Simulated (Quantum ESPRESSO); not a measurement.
# CaB6 (Pm-3m): phonons by level of theory

Wanted: the same phonon run on CaB6 (Pm-3m) at several levels.

Calculated with Quantum ESPRESSO 7.5; DFT LDA, scalar-relativistic, plane waves, PseudoDojo norm-conserving pseudopotentials.

Experimental background.

“Bulk Band Gaps in Divalent Hexaborides” (2001, arxiv:cond-mat/0107429) reports for CaB6, cubic hexaboride, by ARPES combined with RIXS and x-ray absorption (Al-flux-grown single crystal, chemical potential at bottom of conduction band): band gap (X-point gap between valence band maximum and conduction band minimum) 1.15 eV [Conduction band not seen in ARPES; gap is valence band to Fermi level, with the Fermi …].

The database entry behind the starting cell differs from later determinations by our own check (0.1 to 0.3 % short, old inner coordinate), so it need not match the best structure at ambient conditions.

**1. The starting structure**

The structure is cubic, space group Pm-3m (No. 221). The conventional cell has a = 4.145 Å, b = 4.145 Å, c = 4.145 Å, α = 90.00°, β = 90.00°, γ = 90.00°. Nearest to Ca lie 24 B at 3.05 Å. Nearest to B lie 6 B at 1.72 to 2.43 Å and 4 Ca at 3.05 Å. Farther neighbours are not listed.

**2. A probe with smearing**

A cheap run with smearing and empty bands tells whether the crystal has a gap, which decides between fixed occupations and smearing later on.

Input file probe.in:

```
&control
   calculation = 'scf'
   prefix = 'x'
   outdir = './tmp'
   pseudo_dir = './pseudo'
   tprnfor = .true.
   tstress = .true.
   verbosity = 'high'
/
&system
   ibrav = 0
   nat = 7
   ntyp = 2
   ecutwfc = 76.0
   occupations = 'smearing'
   smearing = 'gaussian'
   degauss = 0.01
/
&electrons
   conv_thr = 1.0d-07
   mixing_beta = 0.7
   electron_maxstep = 100
/
ATOMIC_SPECIES
 Ca     40.0780  Ca.upf
 B      10.8100  B.upf
CELL_PARAMETERS angstrom
     4.145000000    0.000000000    0.000000000
     0.000000000    4.145000000    0.000000000
     0.000000000    0.000000000    4.145000000
ATOMIC_POSITIONS crystal
 Ca     0.500000000   0.500000000   0.500000000
 B      0.000000000   0.000000000   0.293000000
 B      0.000000000   0.000000000   0.707000000
 B      0.293000000   0.000000000   0.000000000
 B      0.707000000   0.000000000   0.000000000
 B      0.000000000   0.293000000   0.000000000
 B      0.000000000   0.707000000   0.000000000
K_POINTS automatic
 4 4 4 0 0 0
```

Command:

```sh
> OMP_NUM_THREADS=1 mpirun -n 4 pw.x -nk 4 -in probe.in > probe.out
```

Output:

```text
[banners, grids, parts of the stress and lines that vanish by symmetry left out]
Program PWSCF v.7.5
     Message from routine setup:
     using ibrav=0 with symmetry is DISCOURAGED, use correct ibrav instead
[...]
kinetic-energy cutoff     =      76.0000  Ry
     charge density cutoff     =     304.0000  Ry
     scf convergence threshold =      1.0E-07
[...]
Exchange-correlation= SLA  PW   NOGX NOGC
                           (   1   4   0   0   0   0   0)
[...]
48 Sym. Ops., with inversion, found
[...]
(     0          1          0      )
                  (     0          0          1      )
[...]
(  0.0000000  1.0000000  0.0000000 )
                  (  0.0000000  0.0000000  1.0000000 )
[...]
(     0         -1          0      )
                  (     0          0          1      )
[...]
number of k points=    10  Gaussian smearing, width (Ry)=  0.0100
[...]
End of self-consistent calculation
[...]
the Fermi energy is     7.9978 ev
!    total energy              =    -113.03858993 Ry
[...]
convergence has been achieved in   8 iterations
[...]
atom    1 type  1   force =     0.00000000    0.00000000    0.00000000
     atom    2 type  2   force =     0.00000000   -0.00000000    0.04547748
     atom    3 type  2   force =     0.00000000   -0.00000000   -0.04547748
     atom    4 type  2   force =     0.04547748    0.00000000    0.00000000
     atom    5 type  2   force =    -0.04547748    0.00000000    0.00000000
     atom    6 type  2   force =     0.00000000    0.04547748    0.00000000
     atom    7 type  2   force =     0.00000000   -0.04547748    0.00000000
[...]
Total force =     0.111397     Total SCF correction =     0.000030
[...]
total   stress  (Ry/bohr**3)                   (kbar)     P=      -45.49
[...]
XML data file, charge density, pseudopotentials, collected wavefunctions

   JOB DONE.
```

Run time: 6.5 s. Hardware: 4 MPI ranks of Arm Neoverse V1, shared host.

Read from the output:

- volume per atom: 10.17 Å³
- pressure: -4.549 GPa
- gap on the k-mesh: 0.1117 eV

A gap of 0.11 eV on this mesh is too small to trust, so smearing is kept; the start stands at -4.5 GPa.

**3. Relaxing the cell and atoms**

The relaxation runs at a cutoff a fifth above that of the response, since stress converges more slowly with the basis than frequencies do. Forces and stress are brought to rest with tight thresholds.

relax.in, as its differences from probe.in of step 2:

```diff
@@ -1,3 +1,3 @@
 &control
-   calculation = 'scf'
+   calculation = 'vc-relax'
    prefix = 'x'
@@ -7,3 +7,5 @@
    tstress = .true.
-   verbosity = 'high'
+   forc_conv_thr = 2.0d-05
+   etot_conv_thr = 1.0d-07
+   nstep = 40
 /
@@ -13,11 +15,16 @@
    ntyp = 2
-   ecutwfc = 76.0
+   ecutwfc = 91
    occupations = 'smearing'
    smearing = 'gaussian'
-   degauss = 0.01
+   degauss = 0.002
 /
 &electrons
-   conv_thr = 1.0d-07
+   conv_thr = 1.0d-11
    mixing_beta = 0.7
    electron_maxstep = 100
+/
+&ions
+/
+&cell
+   press_conv_thr = 0.2
 /
@@ -39,2 +46,2 @@
 K_POINTS automatic
- 4 4 4 0 0 0
+ 8 8 8 0 0 0
```

Command:

```sh
> OMP_NUM_THREADS=1 mpirun -n 4 pw.x -nk 4 -in relax.in > relax.out
```

Output:

```text
[banners, grids, parts of the stress and lines that vanish by symmetry left out]
[banner, memory and clock lines left out]
Program PWSCF v.7.5

[...]
kinetic-energy cutoff     =      91.0000  Ry
     charge density cutoff     =     364.0000  Ry
     scf convergence threshold =      1.0E-11
[...]
energy convergence thresh.=      1.0E-07
     force convergence thresh. =      2.0E-05
     press convergence thresh. =      2.0E-01
     Exchange-correlation= SLA  PW   NOGX NOGC
                           (   1   4   0   0   0   0   0)
[...]
48 Sym. Ops., with inversion, found
[...]
number of k points=    35  Gaussian smearing, width (Ry)=  0.0020
[...]
c_bands:  1 eigenvalues not converged
[...]
c_bands:  1 eigenvalues not converged
[...]
End of self-consistent calculation
[...]
the Fermi energy is     7.9976 ev
!    total energy              =    -113.04208583 Ry
[...]
convergence has been achieved in  11 iterations
[...]
atom    1 type  1   force =     0.00000000    0.00000000    0.00000000
     atom    2 type  2   force =    -0.00000000    0.00000000    0.04498469
     atom    3 type  2   force =    -0.00000000    0.00000000   -0.04498469
     atom    4 type  2   force =     0.04498469    0.00000000   -0.00000000
     atom    5 type  2   force =    -0.04498469    0.00000000   -0.00000000
     atom    6 type  2   force =     0.00000000    0.04498469    0.00000000
     atom    7 type  2   force =     0.00000000   -0.04498469    0.00000000
     Total force =     0.110190     Total SCF correction =     0.000001
[...]
total   stress  (Ry/bohr**3)                   (kbar)     P=      -44.17
[...]
number of bfgs steps    =   0
[...]
CELL_PARAMETERS (angstrom)
[...]
ATOMIC_POSITIONS (crystal)
Ca               0.5000000000        0.5000000000        0.5000000000
B               -0.0000000000        0.0000000000        0.2987430337
B               -0.0000000000        0.0000000000        0.7012569663
B                0.2987430337        0.0000000000       -0.0000000000
[...]
New effective cutoffs (rho, wfc):  369.07   92.38
[...]
End of self-consistent calculation
[...]
the Fermi energy is     8.3869 ev
!    total energy              =    -113.05009951 Ry
[...]
convergence has been achieved in   9 iterations
[...]
atom    1 type  1   force =     0.00000000    0.00000000    0.00000000
     atom    2 type  2   force =     0.00000000    0.00000000   -0.00750874
     atom    3 type  2   force =     0.00000000    0.00000000    0.00750874
     atom    4 type  2   force =    -0.00750874   -0.00000000    0.00000000
     atom    5 type  2   force =     0.00750874   -0.00000000    0.00000000
     atom    6 type  2   force =     0.00000000   -0.00750874    0.00000000
     atom    7 type  2   force =     0.00000000    0.00750874    0.00000000
     Total force =     0.018393     Total SCF correction =     0.000002
[...]
total   stress  (Ry/bohr**3)                   (kbar)     P=      -30.54
[...]
number of bfgs steps    =   1
[...]
CELL_PARAMETERS (angstrom)
[...]
ATOMIC_POSITIONS (crystal)
[...]
New effective cutoffs (rho, wfc):  373.65   93.53
[...]
End of self-consistent calculation
[...]
the Fermi energy is     8.5627 ev
!    total energy              =    -113.05106702 Ry
[...]
convergence has been achieved in   9 iterations
[...]
Total force =     0.002699     Total SCF correction =     0.000001
[...]
total   stress  (Ry/bohr**3)                   (kbar)     P=       -0.29
[...]
number of bfgs steps    =   2
[...]
CELL_PARAMETERS (angstrom)
[...]
ATOMIC_POSITIONS (crystal)
[...]
New effective cutoffs (rho, wfc):  373.64   93.52
[...]
End of self-consistent calculation
[...]
the Fermi energy is     8.5612 ev
!    total energy              =    -113.05106984 Ry
[...]
convergence has been achieved in   6 iterations
[...]
Total force =     0.000023     Total SCF correction =     0.000001
[...]
total   stress  (Ry/bohr**3)                   (kbar)     P=        0.01
[...]
number of bfgs steps    =   3
[...]
small trust_radius: resetting bfgs history
[...]
CELL_PARAMETERS (angstrom)
[...]
ATOMIC_POSITIONS (crystal)
[...]
New effective cutoffs (rho, wfc):  373.64   93.52
[...]
End of self-consistent calculation
[...]
the Fermi energy is     8.5612 ev
!    total energy              =    -113.05106984 Ry
[...]
convergence has been achieved in   5 iterations
[...]
atom    7 type  2   force =     0.00000000    0.00000473   -0.00000000
     Total force =     0.000012     Total SCF correction =     0.000000
[...]
total   stress  (Ry/bohr**3)                   (kbar)     P=       -0.00
[...]
bfgs converged in   5 scf cycles and   4 bfgs steps
[...]
End of BFGS Geometry Optimization
     Final enthalpy           =    -113.0510698364 Ry
     File ./tmp/x.bfgs deleted, as requested
[...]
CELL_PARAMETERS (angstrom)
[...]
ATOMIC_POSITIONS (crystal)
[...]
B               -0.0000000000        0.2983729098       -0.0000000000
B               -0.0000000000        0.7016270902       -0.0000000000
[...]
Final scf calculation at the relaxed structure.
[...]
kinetic-energy cutoff     =      91.0000  Ry
     charge density cutoff     =     364.0000  Ry
     scf convergence threshold =      1.0E-13
[...]
press convergence thresh. =      2.0E-01
     Exchange-correlation= SLA  PW   NOGX NOGC
                           (   1   4   0   0   0   0   0)
[...]
48 Sym. Ops., with inversion, found
[...]
number of k points=    35  Gaussian smearing, width (Ry)=  0.0020
[...]
c_bands:  1 eigenvalues not converged
     c_bands:  1 eigenvalues not converged
[...]
c_bands:  3 eigenvalues not converged
[...]
c_bands:  1 eigenvalues not converged
[...]
End of self-consistent calculation
[...]
the Fermi energy is     8.5612 ev
!    total energy              =    -113.05106787 Ry
[...]
convergence has been achieved in  12 iterations
[...]
atom    1 type  1   force =     0.00000000    0.00000000    0.00000000
     atom    2 type  2   force =     0.00000000    0.00000000   -0.00000460
     atom    3 type  2   force =     0.00000000    0.00000000    0.00000460
     atom    4 type  2   force =    -0.00000460    0.00000000   -0.00000000
     atom    5 type  2   force =     0.00000460    0.00000000   -0.00000000
     atom    6 type  2   force =     0.00000000   -0.00000460   -0.00000000
     atom    7 type  2   force =     0.00000000    0.00000460   -0.00000000
     Total force =     0.000011     Total SCF correction =     0.000000
[...]
total   stress  (Ry/bohr**3)                   (kbar)     P=       -0.01
[...]
XML data file, charge density, pseudopotentials, collected wavefunctions
```

Elapsed: 2 min, on 4 MPI ranks; 7.9 min of CPU time.

Relaxation path:

```
step  energy less that of the first step (eV)  largest force (eV/Å)  pressure (GPa)  volume (Å³)
   1                                   0.0000                1.1566           -4.42        71.22
   2                                  -0.1090                0.1931           -3.05        69.62
   3                                  -0.1222                0.0283           -0.03        68.35
   4                                  -0.1222                0.0002            0.00        68.35
   5                                  -0.1222                0.0001            0.00        68.35
   6                                  -0.1222                0.0001            0.00        68.35
```

```
conventional cell, symmetrised  before  after  change
                         a (Å)   4.145  4.089  -1.4 %
                         b (Å)   4.145  4.089  -1.4 %
                         c (Å)   4.145  4.089  -1.4 %
              volume (Å³/atom)   10.17   9.76  -4.0 %
```

The atoms that moved most (Å, as changes of fractional coordinates times the final cell):

```
atom      dx      dy      dz  length
  B2   0.000   0.000   0.022   0.022
  B3   0.000   0.000  -0.022   0.022
  B4   0.022   0.000   0.000   0.022
  B5  -0.022   0.000   0.000   0.022
  B7   0.000  -0.022   0.000   0.022
  B6   0.000   0.022   0.000   0.022
```

Final coordinates:

```cif
data_structure
_symmetry_space_group_name_H-M 'P 1'
_symmetry_Int_Tables_number 1
_cell_length_a 4.0886
_cell_length_b 4.0886
_cell_length_c 4.0886
_cell_angle_alpha 90.000
_cell_angle_beta 90.000
_cell_angle_gamma 90.000
_cell_volume 68.35
loop_
_atom_site_label
_atom_site_type_symbol
_atom_site_fract_x
_atom_site_fract_y
_atom_site_fract_z
_atom_site_occupancy
Ca1 Ca 0.50000 0.50000 0.50000 1
B2 B 0.00000 0.00000 0.29837 1
B3 B 0.00000 0.00000 0.70163 1
B4 B 0.29837 0.00000 0.00000 1
B5 B 0.70163 0.00000 0.00000 1
B6 B 0.00000 0.29837 0.00000 1
B7 B 0.00000 0.70163 0.00000 1
```

The last row of the table of steps is pw.x's closing run on a basis chosen anew for the final cell, so its energy can jump.

This step gave:

```
volume per atom   : 9.764 Å³
pressure          : -0.001 GPa
gap on the k-mesh : 0.03320 eV
```

The volume changes by -4.0 % from the cell with which this run began.

**4. Self-consistent run for the response**

The response is built on this ground state, so it is converged far tighter than an energy would need. Smearing stays on, as the first look found no gap above 0.3 eV.

Input file scf.in:

```
&control
   calculation = 'scf'
   prefix = 'x'
   outdir = './tmp'
   pseudo_dir = './pseudo'
   tprnfor = .true.
   tstress = .true.
/
&system
   ibrav = 0
   nat = 7
   ntyp = 2
   ecutwfc = 76.0
   occupations = 'smearing'
   smearing = 'gaussian'
   degauss = 0.002
/
&electrons
   conv_thr = 1.0d-12
   mixing_beta = 0.7
   electron_maxstep = 100
/
ATOMIC_SPECIES
 Ca     40.0780  Ca.upf
 B      10.8100  B.upf
CELL_PARAMETERS angstrom
     4.088645053    0.000000000    0.000000000
     0.000000000    4.088645053    0.000000000
     0.000000000    0.000000000    4.088645053
ATOMIC_POSITIONS crystal
 Ca     0.500000000   0.500000000   0.500000000
 B      0.000000000   0.000000000   0.298372910
 B      0.000000000   0.000000000   0.701627090
 B      0.298372910   0.000000000   0.000000000
 B      0.701627090   0.000000000   0.000000000
 B      0.000000000   0.298372910   0.000000000
 B      0.000000000   0.701627090   0.000000000
K_POINTS automatic
 8 8 8 0 0 0
```

Command:

```sh
> OMP_NUM_THREADS=1 mpirun -n 4 pw.x -nk 4 -in scf.in > scf.out
```

Output:

```text
[banners, grids, parts of the stress and lines that vanish by symmetry left out]
[banner, memory and clock lines left out]
Program PWSCF v.7.5

[...]
kinetic-energy cutoff     =      76.0000  Ry
     charge density cutoff     =     304.0000  Ry
     scf convergence threshold =      1.0E-12
[...]
Exchange-correlation= SLA  PW   NOGX NOGC
                           (   1   4   0   0   0   0   0)
[...]
48 Sym. Ops., with inversion, found
[...]
number of k points=    35  Gaussian smearing, width (Ry)=  0.0020
[...]
c_bands:  1 eigenvalues not converged
     c_bands:  1 eigenvalues not converged
     c_bands:  1 eigenvalues not converged
[...]
c_bands:  1 eigenvalues not converged
[...]
c_bands:  1 eigenvalues not converged
[...]
c_bands:  1 eigenvalues not converged
[...]
End of self-consistent calculation
[...]
the Fermi energy is     8.5613 ev
!    total energy              =    -113.05076441 Ry
[...]
convergence has been achieved in  11 iterations
[...]
atom    1 type  1   force =     0.00000000    0.00000000    0.00000000
     atom    2 type  2   force =     0.00000000   -0.00000000   -0.00000658
     atom    3 type  2   force =     0.00000000   -0.00000000    0.00000658
     atom    4 type  2   force =    -0.00000658    0.00000000    0.00000000
     atom    5 type  2   force =     0.00000658    0.00000000    0.00000000
     atom    6 type  2   force =     0.00000000   -0.00000658    0.00000000
     atom    7 type  2   force =     0.00000000    0.00000658    0.00000000
     Total force =     0.000016     Total SCF correction =     0.000000
[...]
total   stress  (Ry/bohr**3)                   (kbar)     P=       -1.09
[...]
XML data file, charge density, pseudopotentials, collected wavefunctions
```

Run time: 22 s. Hardware: 4 MPI ranks.

Numbers from this step:

```
pressure          : -0.1090 GPa
gap on the k-mesh : 0.03310 eV
```

The cell stands at -0.11 GPa, close enough for phonons.

[end of part 1 of 4]

[Host names and launcher messages were left out of these logs when they were recorded.]

[Logs are printed without paths, hosts, clocks, repeated set-up lines and the standing remarks that a program may print on its own settings, such as how far it seeks lower states.]

[Hosts, paths, dates, database ids (printed as entryN), source tags and the programs' standing remarks are cut or masked in the printed files.]
